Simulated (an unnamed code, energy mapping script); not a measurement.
**Spin model of NaNiO2 from collinear orders**

How strongly do the moments of NaNiO2 couple under PBE+U (1.2 eV)? The plan is to run several orders and fit a Heisenberg model.

Calculated with the unnamed code; PBE with U = 1.2 eV on Ni d, ortho-atomic projectors; plane waves, U on orthogonalised atomic orbitals unless named otherwise, collinear spin, no spin–orbit coupling.

## (1) The starting structure

The structure is monoclinic, space group C2/m (No. 12). Conventional cell: a = 5.330 Å, b = 2.860 Å, c = 5.590 Å, α = 90.00°, β = 110.50°, γ = 90.00°. Nearest to Na lie 6 O at 2.29 to 2.34 Å. Nearest to Ni lie 6 O at 1.95 to 2.17 Å. Nearest to O lie 3 Ni at 1.95 to 2.17 Å and 3 Na at 2.29 to 2.34 Å. Farther neighbours and most contacts between anions are not listed.

A Hubbard U penalises fractional filling of the shell. It raises the cost of virtual hops to the neighbours, so couplings that rest on such hops usually weaken.

## (2) Which atoms carry moments

One run in the crystal's own cell, under PBE with U = 4.8 eV on Ni d, ortho-atomic projectors, shows which elements keep a moment. Transition or f elements with 0.3 μB or more enter the spin model; moments induced on other atoms do not.

Contents of input.yaml:

```yaml
crystal:
  lattice:
    - [2.665, -1.43, 0.0]
    - [2.665, 1.43, 0.0]
    - [-1.957659261, 0.0, 5.235997538]
  atoms:
    - { symbol: Na, position: [0.5, 0.5, 0.5] }
    - { symbol: Ni, position: [0.0, 0.0, 0.0], spin: 2.0 }
    - { symbol: O, position: [0.278, 0.278, 0.795] }
    - { symbol: O, position: [0.722, 0.722, 0.205] }
magnetization:
  spin_polarized: true
kpoints:
  mp_grid: { grid: [10, 10, 5] }
hamiltonian:
  xc: pbe
  hubbard:
    sites: [{ species: Ni, l: d, u_eff: 4.8 }]
    projectors: ortho-atomic
scf:
  occupations: { method: fermi_dirac, width: 0.05 }
output:
  eigenvalues: true
```

Run with:

```bash
$ dft run input.yaml --threads 4 --pin off --max-ram 8192MiB --backend cpu --events-out ev --progress --plain --runs-dir out
```

Numbers of over 12 decimals in the logs are rounded to 6 here.

The program printed:

```text
Engine: dft, aarch64-unknown-linux-gnu
Pseudopotentials: kind: paw
Pseudopotential: Na, paw, valence charge 9, recommended cutoff 420 eV (normal), Na.paw
Pseudopotential: Ni, paw, valence charge 18, recommended cutoff 420 eV (normal), Ni.paw
Pseudopotential: O, paw, valence charge 6, recommended cutoff 420 eV (normal), O.paw
Functional definition: PBE
  parameter kappa = 0.804
  parameter beta = 0.066725
  exchange = pbe_x(kappa = kappa, mu = beta*pi^2/3)
  correlation = pbe_c(beta = beta)
Crystal: 4 atoms, lattice volume = 39.908 Å³
Basis set: ecut = 420 eV, 775 PW (Γ)
Bands: 25, of which v1, the nominal top of the filled ones, is band 20 counted from 1 (19 counted from 0)
Symmetry: 4 space group operations
Space group: C2/m (ITA 12), of the structure as read, at distance tolerance 3.4e-5 Å
Magnetic group: BNS 12.58 (UNI 65), of the structure as read, at distance tolerance 3.4e-5 Å
k-points: 141 of 500
Non-local potential: Na, projectors of the file, l = 0: 3, l = 1: 2, l = 2: 1
Non-local potential: Ni, projectors of the file, l = 0: 3, l = 1: 2, l = 2: 3, l = 3: 1
Non-local potential: O, projectors of the file, l = 0: 2, l = 1: 2, l = 2: 1
PAW form: soft (Blöchl's): semilocal exchange-correlation on the pseudo side does not see the compensation charge
PAW one-centre angular grid: Na, 110 points (default); XC on 64 Gauss nodes
PAW one-centre angular grid: Ni, 590 points (default); XC on 64 Gauss nodes
PAW one-centre angular grid: O, 110 points (default); XC on 64 Gauss nodes
Initial density: superposition of atomic densities (chi_scale 0.1, normalization cell, long waves kept (reshape's long-wave potential 0.10 eV rms))
Starting moments: Σ|m| = 2 μB on 1 of 4 sites
Initial wavefunctions: pseudopotential atomic-orbital guess
Functional: x = pbe(κ = 0.804, μ = 0.219515), c = pbe(β = 0.066725)
SCF iter   1: F=—  HF=-8460.861514 eV  |F-HF|=—  |Δ(HF+E_count)|=         —  Δρ=2.56e-1 (↑7.30e-2 ↓2.56e-1)  dr2=2.93e1  dr2_m=3.97e0  M=0.879 μB ∫|m|=0.892 μB  β_m=0.30  ethr=3.10e-3  ⟨swp⟩=5.3  Hψ=27244  notcnv=0
preconditioner: auto → Kerker (q_TF=auto, 2.718 Å⁻¹)  [metal: Δε(μ)=0.003 eV  Ē_g=17.855 eV  σ=0.050 eV  W_gap=0.01  n_scr=16 (ndim 8)  ℏωp=31.7 eV  f_vac=0.000  D(μ)=2.42/eV (n_scr^D=28)]
spin=Collinear: Kerker preconditioning applied to the charge; magnetization (m = ρ↑ − ρ↓) channel mixes plain (no charge-response kernel on spin).
SCF iter   2: F=—  HF=-8457.882880 eV  |F-HF|=—  |Δ(HF+E_count)|=    2.98e0  Δρ=6.66e-2 (↑6.66e-2 ↓5.30e-2)  dr2=2.21e0  dr2_m=2.91e-1  M=1.268 μB ∫|m|=1.349 μB  β_m=0.30  ethr=3.10e-3  ⟨swp⟩=3.2  Hψ=18090  notcnv=0  defer=26
[...]
SCF iter   8: F=—  HF=-8458.652142 eV  |F-HF|=—  |Δ(HF+E_count)|=   3.63e-2  Δρ=2.05e-3 (↑1.59e-3 ↓2.05e-3)  dr2=1.12e-2  dr2_m=2.95e-4  M=1.000 μB ∫|m|=1.295 μB  β_m=0.65  ethr=2.78e-5  ⟨swp⟩=1.5  Hψ=7141  notcnv=0  defer=188
SCF iter   9: F=—  HF=-8458.696658 eV  |F-HF|=—  |Δ(HF+E_count)|=   4.45e-2  Δρ=5.06e-3 (↑5.06e-3 ↓4.22e-3)  dr2=1.88e-2  dr2_m=1.77e-4  M=1.000 μB ∫|m|=1.303 μB  β_m=0.57  ethr=2.78e-5  ⟨swp⟩=2.0  Hψ=13818  notcnv=0  defer=188
[...]
SCF 1 converged in 18 iterations: F = -8458.693448 eV  dr2 = 4.36e-9
[...]
Symmetry: 1 space group operations
k-points: 252 of 500 (time reversal used)
[...]
spin=Collinear: Kerker preconditioning applied to the charge; magnetization (m = ρ↑ − ρ↓) channel mixes plain (no charge-response kernel on spin).
[...]
SCF 2 converged in 19 iterations: F = -8458.693448 eV  dr2 = 1.40e-8
an SCF from ferromagnetic starting moments (0.00, 2.00, 0.00, 0.00 Bohr magnetons, atom by atom) closed no lower than the state that the run had reached (+0.00 meV in free energy), which stands; the SCF set out from the atoms and, under a Hubbard term, can stand on another filling of the shells than the run's state, so that by this SCF it is not known whether that order lies lower
SCF converged after 18 iterations
Magnetization: 1.0000 μB (20.0000 up, 19.0000 down)
Absolute magnetization: 1.3180 μB (∫|ρ↑−ρ↓|, with the PAW one-centre terms)
Spin contamination: 0.0891 ħ² per cell (⟨S²⟩ above its minimum at these occupations)
Per-site moments (μB) at R_I (Å): [(0.00146549, 0.945011), (1.030019, 0.805007), (-0.033660, 0.805007), (-0.033660, 0.805007)]
Free energy (F): -8458.693448 eV
Harris-Foulkes:  -8458.693448 eV  (|F-HF|=7.51e-10)
Internal energy: -8458.691733 eV  (E = F + TS)
E sigma→0 (E₀):  -8458.692591 eV
Entropy (-TS):   -0.001715 eV (-0.429 meV/atom)
Fermi energy:    9.099021 eV
--- Per-component energies (eV) ---
  E_band       = -605.484370
  E_kinetic    = 746.568552
  E_local      = -6196.438497  (includes V_loc(G=0)·N_el)
  E_nonlocal   = 845.935518
  E_hartree    = 2494.241353
  E_xc         = -270.587970
  E_vxc        = -346.728454  (∫ρ·V_xc dr)
  E_hubbard    = 1.597853  (on-site DFT+U / exact-exchange correction)
  E_vhub       = -16.709673  (the Hubbard potential's part of the band-sum identity)
  E_paw        = -2204.192570  (= ΣΔE_a)
  E_vpaw       = -626.597715  (= ΣTr[D̂ρ^β])
  E_aug_tail   = 0.005137  (compensation charges beyond the density's cutoff)
  E_ewald      = -3875.821109
  E_smearing   = -0.001715  (= −TS)
  E_closure    = -0.000000  (closes the sum)
  Σ components = -8458.693448   (vs F -8458.693448, Δ=0.00e0)
--- Band table (eV; the first three rows and the last of 282) ---
  k-point 0 ↑: bands = [... 16 lower, 7.6595, 7.8465, 7.9485, 9.0291, 10.0810, 13.3720, 17.1861, 19.3815, ... 1 higher]
  k-point 1 ↑: bands = [... 16 lower, 7.3691, 7.8220, 7.9101, 9.0581, 10.1037, 13.8607, 16.9535, 19.2660, ... 1 higher]
  k-point 2 ↑: bands = [... 16 lower, 6.9123, 7.7832, 7.8612, 9.1006, 10.1394, 14.9746, 16.1602, 19.1452, ... 1 higher]
  k-point 140 ↓: bands = [... 16 lower, 6.6806, 6.8324, 7.2565, 11.3254, 11.5077, 18.1539, 19.0322, 19.6666, ... 1 higher]
Occupation matrices written to <dir>
```

Run time: 25 s. Hardware: 4 threads of Arm Neoverse V2, shared host; peak memory 0.78 GiB; 93 s of CPU time.

Spin moment in the sphere by atom:

```
atom  spin moment in the sphere (μB)
 Na1                            0.00
 Ni2                            1.03
  O3                           -0.03
  O4                           -0.03
```

The run ends ferromagnetic; Ni carries the moments.

## (3) Seed run in the crystal's own cell

A corrected shell can settle in several orbital fillings. One parallel run, with an occupation width a fifth wider than the orders use, therefore is to supply the occupation matrices. All orders start from them.

input.yaml, the sections that differ from step 2:

```yaml
kpoints:
  mp_grid: { grid: [9, 9, 4] }
hamiltonian:
  xc: pbe
  hubbard:
    sites: [{ species: Ni, l: d, u_eff: 1.2 }]
    projectors: ortho-atomic
scf:
  occupations: { method: fermi_dirac, width: 0.06 }
# crystal, magnetization, output: as in step 2
```

The program printed:

```text
[...]
Crystal: 4 atoms, lattice volume = 39.908 Å³
Basis set: ecut = 420 eV, 775 PW (Γ)
Bands: 25, of which v1, the nominal top of the filled ones, is band 20 counted from 1 (19 counted from 0)
Symmetry: 4 space group operations
[...]
k-points: 95 of 324
[...]
Starting moments: Σ|m| = 2 μB on 1 of 4 sites
[...]
SCF iter   1: F=—  HF=-8462.695364 eV  |F-HF|=—  |Δ(HF+E_count)|=         —  Δρ=2.48e-1 (↑6.77e-2 ↓2.48e-1)  dr2=2.57e1  dr2_m=4.09e0  M=0.800 μB ∫|m|=0.814 μB  β_m=0.30  ethr=3.10e-3  ⟨swp⟩=5.4  Hψ=18217  notcnv=0
[...]
SCF iter  17: F=-8460.001447 eV  HF=-8460.001447 eV  |F-HF|=2.77e-8  |Δ(HF+E_count)|=   4.13e-8  Δρ=6.46e-6 (↑3.30e-6 ↓6.46e-6)  dr2=3.47e-8  dr2_m=1.60e-9  M=1.000 μB ∫|m|=1.042 μB  ethr=2.56e-10  ⟨swp⟩=2.2  Hψ=9528  notcnv=0
SCF 1 converged in 17 iterations: F = -8460.001447 eV  dr2 = 3.47e-8
[...]
Symmetry: 1 space group operations
k-points: 163 of 324 (time reversal used)
[...]
SCF 2 converged in 16 iterations: F = -8460.001447 eV  dr2 = 1.44e-8
[...]
SCF converged after 17 iterations
Magnetization: 1.0000 μB (20.0000 up, 19.0000 down)
Absolute magnetization: 1.0425 μB (∫|ρ↑−ρ↓|, with the PAW one-centre terms)
[...]
Per-site moments (μB) at R_I (Å): [(0.00341754, 0.945011), (0.773382, 0.805007), (0.089011, 0.805007), (0.089011, 0.805007)]
Free energy (F): -8460.001447 eV
[...]
Internal energy: -8459.996981 eV  (E = F + TS)
E sigma→0 (E₀):  -8459.999214 eV
Entropy (-TS):   -0.004467 eV (-1.117 meV/atom)
Fermi energy:    9.517097 eV
[...]
--- Band table (eV; the first three rows and the last of 190) ---
  k-point 0 ↑: bands = [... 16 lower, 7.6306, 7.6930, 7.7845, 9.4936, 10.3922, 13.3492, 17.1842, 19.3149, ... 1 higher]
  k-point 1 ↑: bands = [... 16 lower, 7.6582, 7.7271, 7.7950, 9.5308, 10.4217, 14.0693, 16.7856, 19.1924, ... 1 higher]
  k-point 2 ↑: bands = [... 16 lower, 7.6239, 7.6907, 7.8135, 9.5646, 10.4504, 15.5350, 15.5583, 19.1305, ... 1 higher]
  k-point 94 ↓: bands = [... 16 lower, 7.8271, 7.8747, 8.1668, 10.7287, 10.7417, 18.5231, 19.1277, 20.0215, ... 1 higher]
Occupation matrices written to <dir>
```

The job ended after 14 s (4 threads; peak memory 0.62 GiB; 51 s of CPU time).

Read from the output:

```yaml
final_state: ferromagnetic
electrons_in_the_corrected_shells: 8.341 e
largest_moment: 0.773 μB
```

## (4) Run 1 (parallel; cell A, 8 atoms)

The parallel order is the zero of energy for this cell and mesh.

Contents of input.yaml:

```yaml
crystal:
  lattice:
    - [2.665, -1.43, 0.0]
    - [-2.665, -4.29, 0.0]
    - [-0.707340739, 1.43, -5.235997538]
  atoms:
    - { symbol: Na, position: [0.25, 0.75, 0.5] }
    - { symbol: Na, position: [0.75, 0.25, 0.5] }
    - { symbol: Ni, position: [0.0, 0.0, 0.0], spin: 2.0 }
    - { symbol: Ni, position: [0.5, 0.5, 0.0], spin: 2.0 }
    - { symbol: O, position: [0.622, 0.861, 0.205] }
    - { symbol: O, position: [0.122, 0.361, 0.205] }
    - { symbol: O, position: [0.878, 0.639, 0.795] }
    - { symbol: O, position: [0.378, 0.139, 0.795] }
magnetization:
  spin_polarized: true
kpoints:
  mp_grid: { grid: [8, 5, 4] }
hamiltonian:
  xc: pbe
  hubbard:
    sites:
      - { species: Ni, l: d, u_eff: 1.2 }
      - { site: 2, l: d, u_eff: 1.2, starting_ns: [{ spin: up, occupation_matrix: ni2_major }, { spin: down, occupation_matrix: ni2_minor }] }
      - { site: 3, l: d, u_eff: 1.2, starting_ns: [{ spin: up, occupation_matrix: ni2_major }, { spin: down, occupation_matrix: ni2_minor }] }
    projectors: ortho-atomic
    occupation_matrices:
      ni2_major:
        matrix:
          - [0.996, -0.003, 0.0, 0.0, 0.0]
          - [-0.003, 0.987, 0.0, -0.006, 0.0]
          - [0.0, 0.0, 0.702, 0.0, 0.191]
          - [0.0, -0.006, 0.0, 0.992, 0.0]
          - [0.0, 0.0, 0.191, 0.0, 0.871]
      ni2_minor:
        matrix:
          - [0.99, 0.022, 0.0, 0.019, 0.0]
          - [0.022, 0.598, 0.0, -0.31, 0.0]
          - [0.0, 0.0, 0.65, 0.0, 0.252]
          - [0.019, -0.31, 0.0, 0.748, 0.0]
          - [0.0, 0.0, 0.252, 0.0, 0.806]
scf:
  occupations: { method: fermi_dirac, width: 0.05 }
output:
  eigenvalues: true
  write_density: true
  write_potential: true
  elf: true
  volumetric_format: npy
```

The program printed:

```text
[...]
Crystal: 8 atoms, lattice volume = 79.816 Å³
Basis set: ecut = 420 eV, 1561 PW (Γ)
Bands: 50, of which v1, the nominal top of the filled ones, is band 39 counted from 1 (38 counted from 0)
Symmetry: 4 space group operations
[...]
k-points: 82 of 160
[...]
Starting moments: Σ|m| = 4 μB on 2 of 8 sites
[...]
SCF iter   1: F=—  HF=-16925.597110 eV  |F-HF|=—  |Δ(HF+E_count)|=         —  Δρ=2.42e-1 (↑6.56e-2 ↓2.42e-1)  dr2=4.76e1  dr2_m=7.96e0  M=1.668 μB ∫|m|=1.694 μB  β_m=0.30  ethr=3.10e-3  ⟨swp⟩=5.8  Hψ=27913  notcnv=0  defer=19
[...]
SCF iter  17: F=-16920.002377 eV  HF=-16920.002377 eV  |F-HF|=1.82e-8  |Δ(HF+E_count)|=   8.97e-8  Δρ=4.21e-6 (↑4.21e-6 ↓2.05e-6)  dr2=2.09e-8  dr2_m=1.42e-9  M=2.000 μB ∫|m|=2.085 μB  ethr=1.28e-10  ⟨swp⟩=8.6  Hψ=28678  notcnv=0
SCF 1 converged in 17 iterations: F = -16920.002377 eV  dr2 = 2.09e-8
[...]
SCF converged after 17 iterations
Magnetization: 2.0000 μB (40.0000 up, 38.0000 down)
Absolute magnetization: 2.0856 μB (∫|ρ↑−ρ↓|, with the PAW one-centre terms)
[...]
Per-site moments (μB) at R_I (Å): [(0.00341353, 0.945011), (0.00341353, 0.945011), (0.772813, 0.805007), (0.772813, 0.805007), (0.089270, 0.805007), (0.089270, 0.805007), (0.089270, 0.805007), (0.089270, 0.805007)]
Free energy (F): -16920.002377 eV
[...]
Internal energy: -16919.997477 eV  (E = F + TS)
E sigma→0 (E₀):  -16919.999927 eV
Entropy (-TS):   -0.004900 eV (-0.612 meV/atom)
Fermi energy:    9.520484 eV
[...]
--- Specified on-site occupations, and those of the state reported ---
  electrons in the specified blocks: 16.6800 specified, 16.6820 found
  site 2 (l=d) ↑: largest change of an orbital's occupation 0.0011; electrons 4.5480 specified, 4.5486 found; spectral distance 0.0014
[...]
site 2 (l=d) ↓: largest change of an orbital's occupation 0.0008; electrons 3.7920 specified, 3.7924 found; spectral distance 0.0010
[...]
--- Band table (eV; the first three rows and the last of 164) ---
  k-point 0 ↑: bands = [... 35 lower, 7.6303, 7.6928, 7.7844, 9.2510, 9.4932, 9.9864, 10.3926, 13.3492, ... 7 higher]
  k-point 1 ↑: bands = [... 35 lower, 7.6580, 7.7269, 7.7947, 9.2970, 9.5304, 10.0332, 10.4221, 14.0693, ... 7 higher]
  k-point 2 ↑: bands = [... 35 lower, 7.6237, 7.6905, 7.8132, 9.3408, 9.5642, 10.0874, 10.4508, 15.5350, ... 7 higher]
  k-point 81 ↓: bands = [... 35 lower, 7.8199, 8.1568, 8.1989, 10.6238, 10.7689, 10.9086, 10.9200, 17.6414, ... 7 higher]
Occupation matrices written to <dir>
```

The job ended after 13 s (4 threads; peak memory 0.8 GiB).

Spin moment in the sphere by atom:

```
atom  spin moment in the sphere (μB)
 Na1                           0.003
 Na2                           0.003
 Ni3                           0.773
 Ni4                           0.773
  O5                           0.089
  O6                           0.089
  O7                           0.089
  O8                           0.089
```

The run ends ferromagnetic.

Spin density in the ab plane at fractional z = 0.000, with atoms of Ni within 0.2 Å of it.

Ten even steps from '_' (0.0 e/Å³) to '@' (3.3 e/Å³):
```
****::______________________..==
....__________________________..
________________________________
________________________________
________________________________
________________________________
________________________________
________________________________
________________________________
________________________________
______________......____________
____________::****==..__________
____________--##@@##--__________
____________..==****::__________
______________......____________
________________________________
________________________________
________________________________
________________________________
________________________________
________________________________
________________________________
________________________________
....__________________________..
**==..______________________::**
@@##--______________________--##
```
Columns run along a (3.0 Å), rows up along b (5.1 Å). Atoms in or near the plane, at fractional coordinates: Ni at (0.00, 0.00), Ni at (0.50, 0.50).

ELF in the ab plane at fractional z = 0.000, with atoms of Ni within 0.2 Å of it. It is the smooth field of the valence electrons, not physical close to the nuclei.

Ten even steps from '_' (0.07) to '@' (0.73):
```
%%##++--::______________::--++##
**++==::..______....____..--==++
==--::..______..::::..__..::----
::....______..::--::..______..::
____________..::::::..__________
..__________....::....__________
::....__________..__________....
::::..______________________..::
--::..______....::::..______..::
::..______..::--==----::..__..::
..______..::==++**++==--..____..
________::--++##%%##++--::______
________::==**%%@@%%**==::______
________::--++##%%##++--::______
....____..--==++**++==::..______
::::..__..::----==--::..______..
--::..______..::::....______..::
::::..______________________..::
::....__________..__________....
..__________....::....__________
____________..::::::..__________
::::..______..::--::..______....
==----::..__..::::..______..::--
**++==--..____....______..::==++
%%##++--::______________::--++##
@@%%**==::______________::==**%%
```
Columns run along a (3.0 Å), rows up along b (5.1 Å). Atoms in or near the plane, at fractional coordinates: Ni at (0.00, 0.00), Ni at (0.50, 0.50).

[end of part 1 of 3]

[Logs and program files are shortened in this print: banners, set-up blocks, solver, clock and traceback lines can be left out without a mark of their own.]

[Logs are printed without paths, hosts, clocks, repeated set-up lines and the standing remarks that a program may print on its own settings, such as how far it seeks lower states.]

[Hosts, paths, dates, database ids (printed as entryN), source tags and the programs' standing remarks are cut or masked in the printed files.]

[Where a cell is said to come from a database of computed structures, the database is the Materials Project.]
